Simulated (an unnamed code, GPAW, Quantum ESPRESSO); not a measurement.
# The valence band of GaS as photoemission sees it, part 8 of 9

What would valence photoemission of GaS look like, and what sets its shape?

unnamed code, Quantum ESPRESSO 7.5 and GPAW 26.7.0; DFT, PBEsol, plane-wave PAW, default files, scalar-relativistic (the session's first sound run).

So far. Step 5 (Quantum ESPRESSO: self-consistent run): At this level the gap is 1.47 eV on the k-mesh of the self-consistent run, which can miss the band edges. Step 8 (Quantum ESPRESSO: bands): The path shows an indirect gap of 1.47 eV (valence top at Γ, conduction bottom at M). The least direct gap is 1.53 eV.

### Step 9. The same cell in GPAW

This step: DFT, PBEsol, PAW datasets of GPAW, plane waves, scalar-relativistic (GPAW 26.7.0).

GPAW, with its own PAW datasets and plane waves, is a further check on the main run's cell.

File run.py:

```python
import json
import numpy as np
from ase import Atoms
from ase.parallel import paropen
from gpaw import GPAW, PW, FermiDirac, Mixer, MixerDif, setup_paths

setup_paths.insert(0, '.')
atoms = Atoms(['Ga', 'Ga', 'Ga', 'Ga', 'S', 'S', 'S', 'S'],
              cell=[[3.585, 0.0, 0.0], [-1.7925, 3.104701, 0.0], [0.0, 0.0, 15.5]],
              scaled_positions=[[0.666667, 0.333333, 0.83], [0.333333, 0.666667, 0.33], [0.666667, 0.333333, 0.67], [0.333333, 0.666667, 0.17], [0.666667, 0.333333, 0.4], [0.333333, 0.666667, 0.9], [0.666667, 0.333333, 0.1], [0.333333, 0.666667, 0.6]],
              pbc=(True, True, True))
params = dict(mode=PW(420),
              xc='PBEsol',
              kpts={'size': (6, 6, 2), 'gamma': True},
              occupations=FermiDirac(0.02),
              nbands=-20,
              maxiter=200,
              txt='gs.txt')
atoms.calc = calc = GPAW(**params)
atoms.get_potential_energy()
ef = calc.get_fermi_level()
nk, ns = len(calc.get_ibz_k_points()), calc.get_number_of_spins()
out = dict(free=atoms.get_potential_energy(force_consistent=True), ef=ef, nel=calc.get_number_of_electrons(), cell=atoms.cell[:], frac=atoms.get_scaled_positions(wrap=False),
           eig=[[calc.get_eigenvalues(k, s) for k in range(nk)] for s in range(ns)], forces=atoms.get_forces(apply_constraint=False))
dense = calc.fixed_density(kpts={'size': (12, 12, 4), 'gamma': True}, txt='dos.txt')
out['eig_dense'] = [[dense.get_eigenvalues(k, s) for k in range(len(dense.get_ibz_k_points()))] for s in range(ns)]
dos = dense.dos(shift_fermi_level=False)
e = ef + np.arange(-28, 12, 0.05)
out['e'], out['dos'] = e - ef, dos.raw_dos(e, width=0.1)
kpts = [[0.0, 0.0, 0.0], [0.05, 0.0, 0.0], [0.1, 0.0, 0.0], [0.15, 0.0, 0.0], ..., [0.333333, 0.333333, 0.0]]  # list cut here
bands = calc.fixed_density(kpts=kpts, symmetry='off', txt='bands.txt', convergence={'bands': -5})
out['band_e'] = [[bands.get_eigenvalues(k, s) for k in range(len(kpts))] for s in range(ns)]
with paropen('out.json', 'w') as f:
    json.dump(out, f, default=lambda a: a.tolist())
```

Launch:

```bash
$ gpaw-setup -f PBEsol Ga > setup.log
$ gpaw-setup -f PBEsol S > setup.log
$ OMP_NUM_THREADS=1 mpirun -n 4 gpaw python run.py > run.log
```

Numbers of over 12 decimals in the logs are rounded to 6 here.

Output:

```text
__  _  _
 | _ |_)|_||  |
 |__||  | ||/\| - 26.7.0

units:  Angstrom and eV
cores:  4
OpenMP: True

Versions:

Paths:

Git-hashes:

OMP_NUM_THREADS: 1

Environment variables:
  GPAW_CPUPY:          False
  GPAW_DEBUG:          False
  GPAW_MPI_BACKEND:    cgpaw
  GPAW_MPI_OPTIONS:    None
  GPAW_NO_C_EXTENSION: False
  GPAW_NO_GPU_MPI:     False
  GPAW_TRACE:          False
  GPAW_USE_GPUS:       False

Input parameters:
  mode=PW(ecut=420.0),
  kpts=MonkhorstPack(size=(6, 6, 2), gamma=True),
  maxiter=200,
  nbands=-20,
  occupations=Occupations(name='fermi-dirac', width=0.02, fixmagmom=False),
  xc=XC(name='PBEsol')

Diagonalizing LCAO Hamiltonian
Converting LCAO to pw mode

        S

           Ga

        S  Ga

        Ga S

        Ga

           S

Atoms  # Å, Bohr magnetons
|   | symbol |         x |        y |         z |    initial magnetic moments |
|---|--------|-----------|----------|-----------|-----------------------------|
| 0 |     Ga |  1.792502 | 1.034899 | 12.865000 | ( 0.0000,  0.0000,  0.0000) |
| 1 |     Ga | -0.000002 | 2.069802 |  5.115000 | ( 0.0000,  0.0000,  0.0000) |
| 2 |     Ga |  1.792502 | 1.034899 | 10.385000 | ( 0.0000,  0.0000,  0.0000) |
| 3 |     Ga | -0.000002 | 2.069802 |  2.635000 | ( 0.0000,  0.0000,  0.0000) |
| 4 |      S |  1.792502 | 1.034899 |  6.200000 | ( 0.0000,  0.0000,  0.0000) |
| 5 |      S | -0.000002 | 2.069802 | 13.950000 | ( 0.0000,  0.0000,  0.0000) |
| 6 |      S |  1.792502 | 1.034899 |  1.550000 | ( 0.0000,  0.0000,  0.0000) |
| 7 |      S | -0.000002 | 2.069802 |  9.300000 | ( 0.0000,  0.0000,  0.0000) |

Unit cell  # Å
| periodic |         x |        y |         z |   lengths |     angles |
|----------|-----------|----------|-----------|-----------|------------|
|      yes |  3.585000 | 0.000000 |  0.000000 |  3.585000 |  90.000000 |
|      yes | -1.792500 | 3.104701 |  0.000000 |  3.585000 |  90.000000 |
|      yes |  0.000000 | 0.000000 | 15.500000 | 15.500000 | 120.000001 |

Number of symmetries: 2
Symmetry operations  # r_c * U_cc + t_c -> r_c
|   | kind |            matrix            |
|---|------|------------------------------|
| 0 |  E   |  1, 0, 0,  0, 1, 0,  0, 0, 1 |
| 1 |  i   | -1, 0, 0,  0,-1, 0,  0, 0,-1 |

BZ-sampling:
  Number of BZ points: 72
  Number of IBZ points: 40

  Monkhorst-Pack size: [6, 6, 2]
  Monkhorst-Pack shift: [0.083333, 0.083333, 0.25]

K-points  # in reciprocal-cell coordinates
|     |                                coordinates |     weight |
|-----|--------------------------------------------|------------|
|   0 | (  0.00000000,   0.00000000,   0.00000000) | 0.01388889 |
|   1 | (  0.00000000,   0.00000000,   0.50000000) | 0.01388889 |
|   2 | (  0.00000000,   0.16666667,   0.00000000) | 0.02777778 |
|   3 | (  0.00000000,   0.16666667,   0.50000000) | 0.02777778 |
|   4 | (  0.00000000,   0.33333333,   0.00000000) | 0.02777778 |
|   5 | (  0.00000000,   0.33333333,   0.50000000) | 0.02777778 |
|   6 | (  0.00000000,   0.50000000,   0.00000000) | 0.01388889 |
|   7 | (  0.00000000,   0.50000000,   0.50000000) | 0.01388889 |
|   8 | (  0.16666667,  -0.33333333,   0.00000000) | 0.02777778 |
|   9 | (  0.16666667,  -0.33333333,   0.50000000) | 0.02777778 |
| ... |                                            |            |
|  39 | (  0.50000000,   0.50000000,   0.50000000) | 0.01388889 |

Plane wave coefficients: 3420
Cutoff: 420.0 eV

Spin-components: 1 (collinear spins)
Bands:           38
Projectors:      40
Spin-degeneracy: 2
Datatype:        complex128

  Storage: CPU
  Wave functions: 81_058_560 bytes (20_264_640 per core)
  Projectors: 57_594_240 bytes (14_398_560 per core)

Parallelization:
  kpt:    4
  domain: 1
  band:   1

Density:
  Valence electrons: 36.0
  Components: 1
  Grid points: [18 18 75]
  Charge: 0.0  # |e|

Potential:
  Grid points: [18 18 75]

species:
  Ga:
    name:    Gallium
    Z:       31.0
    valence: 3
    core:    28
    charge:  0.0  # [|e|]
    compensation charges:
      type: gauss
      rc: 0.37  # [Å]
      lmax: 2
    cutoffs:
      filter: 2.06  # [Å]
      core: 4.17  # [Å]
    projectors
    | kind |    occ | energy [eV] | rcut [Å] |
    |------|--------|-------------|----------|
    |   4s |  2.000 |      -8.959 |    1.164 |
    |   4p |  1.000 |      -2.572 |    1.164 |
    |    s |        |      18.252 |    1.164 |
    |    p |        |      24.640 |    1.164 |
    |    d |        |       0.000 |    1.164 |

    Using partial waves for Ga as LCAO basis

  S:
    name:    Sulfur
    Z:       16.0
    valence: 6
    core:    10
    charge:  0.0  # [|e|]
    compensation charges:
      type: gauss
      rc: 0.24  # [Å]
      lmax: 2
    cutoffs:
      filter: 1.77  # [Å]
      core: 1.66  # [Å]
    projectors
    | kind |    occ | energy [eV] | rcut [Å] |
    |------|--------|-------------|----------|
    |   3s |  2.000 |     -17.192 |    0.974 |
    |   3p |  4.000 |      -6.978 |    0.979 |
    |    s |        |      10.020 |    0.974 |
    |    p |        |      20.234 |    0.979 |
    |    d |        |       0.000 |    0.900 |

    Using partial waves for S as LCAO basis

Reference energy: -254738.538894  # eV

eigensolver:
  PPCG
  Converge bands: occupied
  niter=2

density mixing:
  MSR1-Mixer
  Pratt-step length: 0.05
  Maximum mixing coefficient: 0.75
  Old densities: 10
  SVD Regularization: 0.005
  Good broyden scale: 1.0
  Trust region scale: 1.0
  Backstep threshold: 4.0
  History deletion threshold: 6.0
  Fourier metric: weight=20.0, sigma=0.015

occupation numbers:
  Fermi-Dirac:
    width: 0.0200  # eV

poisson solver:
  ecut: 3360.0  # eV

xc functional:
  name: PBEsol with 2 nearest neighbor stencil

convergence criteria:
- Maximum [total energy] change in last 3 cyles: 0.0005 eV / valence electron
- Maximum integral of absolute [dens]ity change: 0.0001 electrons / valence electron
- Maximum integral of absolute [eigenst]ate change: 4e-08 eV^2 / valence electron
maximum number of iterations: 200

SCF iterations
|iter     |      energy | eigst |  dens |
|---------|-------------|-------|-------|
|iter:   1|  -36.428747 | +0.14 |       |
|iter:   2|  -36.448247 | -1.66 | -0.94 |
|iter:   3|  -36.248396 | -1.51 | -0.98 |
|iter:   4|  -35.927669 | -2.28 | -1.27 |
|iter:   5|  -35.904545 | -2.81 | -1.74 |
|iter:   6|  -35.902308 | -3.94 | -2.11 |
|iter:   7|  -35.903083c| -4.94 | -2.80 |
|iter:   8|  -35.902112c| -5.44 | -2.74 |
|iter:   9|  -35.902114c| -6.87 | -3.65 |
|iter:  10|  -35.902115c| -8.00c| -4.18c|

Converged in 10 steps
Energy contributions relative to reference atoms: (reference = -254738.538894)

Energy contributions:
  Kinetic:          76.192393
  Coulomb:         -68.809481
  Zero:              0.238277
  External:          0.000000
  Xc:              -43.523304
  Entropy:          -0.000000
  Spinorbit:         0.000000
  ----------------------------
  Free energy:     -35.902115
  Extrapolated:    -35.902115

dipole moment: (-0.000052, -0.000090, -0.000450)  # |e|*Ang

Fermi level: 4.991
Eigenvalues  # (at kpt = [0.000, 0.000, 0.000])
| band index |      eig [eV] | occ [0-2] |
|------------|---------------|-----------|
|          0 |        -9.869 |     2.000 |
|        ... |               |           |
|         10 |         2.842 |     2.000 |
|         11 |         2.842 |     2.000 |
|         12 |         2.865 |     2.000 |
|         13 |         2.865 |     2.000 |
|         14 |         2.913 |     2.000 |
|         15 |         2.956 |     2.000 |
|         16 |         2.956 |     2.000 |
|         17 |         4.418 |     2.000 |
|         18 |         5.976 |     0.000 |
|         19 |         6.687 |     0.000 |
|         20 |         7.134 |     0.000 |
|         21 |         7.349 |     0.000 |
|         22 |         9.003 |     0.000 |
|         23 |         9.003 |     0.000 |
|         24 |         9.124 |     0.000 |
|         25 |         9.124 |     0.000 |
|        ... |               |           |
|         37 |        14.436 |     0.000 |

Gap: 1.452 eV
Transition (v -> c):
  (s=0, k=0, n=17, [0.00, 0.00, 0.00]) -> (s=0, k=38, n=18, [0.50, 0.50, 0.00])
Direct/indirect transitions are different
Direct gap: 1.557 eV
Transition at: (s=0, k=0, n=17, [0.00, 0.00, 0.00])

Forces  # eV/Ang
|        x |        y |        z |
|----------|----------|----------|
| -0.00003 |  0.00003 | -0.36978 |  # Ga   0
|  0.00002 | -0.00002 | -0.36965 |  # Ga   1
| -0.00002 |  0.00002 |  0.36965 |  # Ga   2
|  0.00003 | -0.00003 |  0.36978 |  # Ga   3
| -0.00002 | -0.00001 |  0.10841 |  # S    4
| -0.00001 | -0.00003 |  0.10730 |  # S    5
|  0.00001 |  0.00003 | -0.10730 |  # S    6
|  0.00002 |  0.00001 | -0.10841 |  # S    7

  Init:     2.163  # ╸
  Forces:   0.235  #

Max RSS: 589.598  # MiB
```

This step gave:

```
free energy                  : -35.90 eV
Fermi energy                 : 4.991 eV
gap on the path              : 1.452 eV
least direct gap on the path : 1.558 eV
gap from the DOS mesh        : 1.452 eV
```

Electronic bands along the path, in eV, zero at the valence-band maximum; v1 is the highest filled band, c1 the lowest empty one:

```
    point     v4     v3     v2     v1    c1    c2    c3    c4
        Γ  -1.51  -1.46  -1.46   0.00  1.56  2.27  2.72  2.93
  halfway  -2.28  -2.11  -1.02  -0.59  2.25  2.69  2.71  2.82
        M  -2.63  -2.39  -2.23  -1.66  1.45  1.60  1.95  2.30
  halfway  -2.72  -2.27  -2.17  -1.65  2.16  2.18  2.43  3.07
        K  -2.39  -2.39  -1.96  -1.96  1.65  2.20  3.15  3.15
  halfway  -2.72  -2.35  -0.96  -0.77  2.87  3.11  3.13  3.33
        Γ  -1.51  -1.46  -1.46   0.00  1.56  2.27  2.72  2.93
  halfway  -1.47  -1.47  -1.27  -0.24  1.73  2.21  2.74  2.89
        A  -1.49  -1.49  -0.76  -0.76  2.01  2.01  2.80  2.80
  halfway  -2.16  -2.16  -0.75  -0.75  2.41  2.41  2.79  2.79
        L  -2.61  -2.61  -1.94  -1.94  1.67  1.67  1.97  1.97
  halfway  -2.46  -2.46  -1.86  -1.86  2.17  2.17  2.70  2.70
        H  -2.57  -2.57  -1.84  -1.84  1.89  1.89  3.03  3.03
  halfway  -2.78  -2.78  -0.83  -0.83  2.99  2.99  3.23  3.23
        A  -1.49  -1.49  -0.76  -0.76  2.01  2.01  2.80  2.80
jump to L  -2.61  -2.61  -1.94  -1.94  1.67  1.67  1.97  1.97
  halfway  -2.65  -2.45  -2.14  -1.74  1.50  1.73  1.86  2.20
        M  -2.63  -2.39  -2.23  -1.66  1.45  1.60  1.95  2.30
jump to H  -2.57  -2.57  -1.84  -1.84  1.89  1.89  3.03  3.03
  halfway  -2.48  -2.48  -1.89  -1.89  1.72  2.10  3.08  3.08
        K  -2.39  -2.39  -1.96  -1.96  1.65  2.20  3.15  3.15
```

The DOS has structure finer than the step of the table below, so its rows give means over 0.5 eV, whole bins alone (the curve runs from -15.5 to 7.22 eV). Peaks (eV: height): -12.68: 8.96, -6.58: 8.81, -4.28: 6.65, -2.48: 8.31, 2.22: 6.17, 2.92: 6.68, 5.02: 11.5.

The DOS by E, zero at the valence-band maximum; means over each step:

E (eV), DOS (states/eV/cell) and a bar:
```
    -15.0        0.0 
    -14.5        0.1 
    -14.0        2.0 #######
    -13.5        3.4 ###########
    -13.0        5.4 ##################
    -12.5        5.1 #################
    -12.0        0.0 
    -11.5        0.0 
    -11.0        0.0 
    -10.5        0.0 
    -10.0        0.0 
     -9.5        0.0 
     -9.0        0.0 
     -8.5        0.0 
     -8.0        0.0 
     -7.5        2.5 ########
     -7.0        3.2 ###########
     -6.5        5.7 ###################
     -6.0        1.4 #####
     -5.5        0.9 ###
     -5.0        1.1 ####
     -4.5        4.2 ##############
     -4.0        5.2 #################
     -3.5        4.9 ################
     -3.0        7.2 ########################
     -2.5        7.7 #########################
     -2.0        4.9 ################
     -1.5        3.2 ###########
     -1.0        2.6 #########
     -0.5        1.1 ####
      0.0        0.2 #
      0.5        0.0 
      1.0        0.0 
      1.5        0.6 ##
      2.0        3.7 ############
      2.5        5.0 #################
      3.0        5.7 ###################
      3.5        1.3 ####
      4.0        4.4 ##############
      4.5        6.4 #####################
      5.0        9.1 ##############################
      5.5        3.1 ##########
      6.0        2.6 #########
      6.5        3.1 ##########
```

(Part 8 of 9 ends here.)

[Logs are printed without paths, hosts, clocks, repeated set-up lines and the standing remarks that a program may print on its own settings, such as how far it seeks lower states.]

[Hosts, paths, dates, database ids (printed as entryN), source tags and the programs' standing remarks are cut or masked in the printed files.]

[Maps of the electrostatic potential energy from the unnamed code leave out the sawtooth potential of an applied field or a dipole correction, so their vacuum need not be flat; work functions include it.]

[Peak lists hold at most the 14 tallest peaks of each spectrum; further lines can be left out.]
